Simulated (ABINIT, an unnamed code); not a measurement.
## SnS2 (Berndtite-2T): changed settings of a GW run in ABINIT

Aim: change inputs of a GW run on SnS2 (Berndtite-2T) and see what moves.

Program: ABINIT 10.8.3. Level of theory: PBEsol and many-body steps on it, plane waves. Results are calculated unless marked as measured.

Report form: the programs' logs are mostly left out.

The database entry behind the starting cell differs from later determinations by our own check (c about 0.5 % short), so it need not match the best structure at ambient conditions.

## (1) The starting structure

It takes space group P-3m1 (No. 164, trigonal). The conventional cell has a = 3.639 Å, b = 3.639 Å, c = 5.868 Å, α = 90.00°, β = 90.00°, γ = 120.00°. Nearest to Sn lie 6 S at 2.56 Å. Nearest to S lie 3 Sn at 2.56 Å. Farther neighbours and most contacts between anions are not listed.

The cell and positions come from the Crystallography Open Database and are kept as given unless a step says otherwise.

## (2) Screening, 3×3×2 mesh, 98 bands, screening to 141.5 eV

This step: ABINIT 10.8.3; RPA screening on PBEsol, plane waves, norm-conserving pseudopotentials.

The RPA dielectric matrix is built and inverted for each q.

File run.abi:

```
acell 3*1.0 Angstrom
rprim 
  3.639000000016 -0.000000000004 0.000000000000
  -1.819500000005 3.151466444388 0.000000000000
  0.000000000000 0.000000000000 5.868000000000
ntypat 2
znucl 50 16
natom 3
typat 1 2 2
xred 
  0.000000000000 0.000000000000 0.000000000000
  0.333333333333 0.666666666667 0.250000000000
  0.666666666667 0.333333333333 0.750000000000
pp_dirpath "pseudos"
pseudos "Sn.upf, S.upf"
ecut 38
ngkpt 3 3 2
nshiftk 1
shiftk 0 0 0
kptopt 1
chksymbreak 0
istwfk *1
occopt 1
irdwfk 1
optdriver 3
nband 98
ecuteps 5.2
inclvkb 2
awtr 1
symchi 1
indata_prefix "in"
outdata_prefix "out"
tmpdata_prefix "tmp"
```

On the command line:

```bash
> OMP_NUM_THREADS=1 mpirun -n 4 abinit run.abi > log
```

Run time: 20 s. Hardware: 4 MPI ranks of Arm Neoverse V1, shared host; peak memory 0.77 GiB.

Numbers from this step:

| Quantity | Value |
| --- | --- |
| ε∞ with local fields, on this mesh, along the program's q direction | 11.86 |
| the same without local fields | 13.77 |
| plasma frequency | 26.39 eV |
| plane waves in the screening matrix | 263 |

Local fields lower ε∞ by 14 %. On a Γ-centred mesh this coarse the value itself is usually too large, while a short band sum pulls it down.

## (3) Base

The self-energy is evaluated for the states that the input lists, and the levels follow from it, in one-shot runs by the linearised quasiparticle equation.

This step: G0W0 on PBEsol, plane waves, norm-conserving pseudopotentials.

Edit run.abi of step 2 so:

```diff
@@ -24,8 +24,17 @@
 irdwfk 1
-optdriver 3
+optdriver 4
 nband 98
+gwcalctyp 0
+ecutsigx 38
+symsigma 1
+nkptgw 2
+kptgw 
+  0.0000000000 0.0000000000 0.0000000000
+  0.3333333333 0.0000000000 0.5000000000
+bdgw 
+  15 19
+  16 19
 ecuteps 5.2
-inclvkb 2
-awtr 1
-symchi 1
+irdscr 1
+ppmodel 1
 indata_prefix "in"
```

Elapsed: 9.9 s, on 4 MPI ranks; peak memory 0.7 GiB; 40 s of CPU time.

Numbers from this step:

| Property | Result |
| --- | --- |
| G0W0 gap on the points computed | 2.801 eV |
| starting gap on the mesh | 1.819 eV |
| k of the valence top | 0, 0, 0 |
| k of the conduction bottom | 0.3333, 0, 0.5 |
| Z at the valence top | 0.77 |
| Z at the conduction bottom | 0.795 |
| least direct G0W0 gap on the computed points | 2.864 eV |

The gap on the mesh goes from 1.82 eV to 2.80 eV, a correction of +0.98 eV.

## (4) Smaller part of the screening matrix

Edit run.abi of step 3 so:

```diff
@@ -36,3 +36,3 @@
   16 19
-ecuteps 5.2
+ecuteps 1.3
 irdscr 1
```

Run time: 3.6 s. Hardware: 4 MPI ranks; peak memory 0.58 GiB.

Numbers from this step:

```yaml
g0w0_gap_on_the_points_computed: 2.653 eV
starting_gap_on_the_mesh: 1.819 eV
k_of_the_valence_top: 0, 0, 0
k_of_the_conduction_bottom: 0.3333, 0, 0.5
z_at_the_valence_top: 0.79
z_at_the_conduction_bottom: 0.808
least_direct_g0w0_gap_on_the_computed_points: 2.708 eV
```

## (5) Unknown plasmon-pole model

Edit run.abi of step 4 so:

```diff
@@ -36,5 +36,5 @@
   16 19
-ecuteps 1.3
+ecuteps 5.2
 irdscr 1
-ppmodel 1
+ppmodel 7
 indata_prefix "in"
```

Run time: 2.7 s. Hardware: 4 MPI ranks; peak memory 0.17 GiB.

The run stopped with an error after 2.7 s.

The program's words: Wrong ppm%model: 7

The fault put into this input: unknown plasmon-pole model.

## (6) The runs together

Times are wall times on 4 MPI ranks of Arm Neoverse V1, shared host, good to a factor of about two. A run's time includes the screening step that it read.

```tsv
run	mesh	bands	screening cutoff (eV)	DFT gap (eV)	gap on the mesh (eV)	direct (eV)	ε∞ used	time
base	3×3×2	98	141.5	1.819	2.801	2.864	11.86	30 s
smaller part of the screening matrix	3×3×2	98	35.4	1.819	2.653	2.708	11.86	24 s
```

## (7) Summary of results

```
base                                 : 2.801 eV
smaller part of the screening matrix : 2.653 eV
known limits                         : not at the basis limit; no spin-orbit coupling; coarse k mesh
```

**Reading.** Smaller part of the screening matrix: −0.148 eV against base (keys changed: ecuteps). Bands and cutoff are finite, so the gap is not at the basis limit. The miss can reach some tenths of an eV and take either sign; the mesh is an error of its own. In the G0W0 runs levels were corrected at 2 k points alone, so a gap called «on the mesh» is the least over those, and an edge elsewhere would be missed. A denser mesh or path gives a starting gap of 1.32 eV: the GW mesh misses a band edge, so its gaps are not the fundamental one. The 3×3×2 mesh is coarse for this cell, which bears on the long-range parts of exchange and screening. The many-body steps are scalar-relativistic: spin-orbit coupling is not in them.

[Paths, hosts, dates, memory and timing lines, banners, echoed tables and standing remarks are left out of the program output.]

[Logs are printed without paths, hosts, clocks, repeated set-up lines and the standing remarks that a program may print on its own settings, such as how far it seeks lower states.]

[Runs of the session that timed out or met a known fault of the program may be left out.]

[Hosts, paths, dates, database ids (printed as entryN), source tags and the programs' standing remarks are cut or masked in the printed files.]

[G0W0 gaps are taken among the corrected bands and points alone; a level outside them can change the order at an edge.]

[Where the unnamed code stands beside ABINIT at settings called matched, ABINIT's density can come from a denser mesh and the files from another edition; pairs whose starting gaps differed by over 0.03 eV were left out, so agreement reads better than it is.]
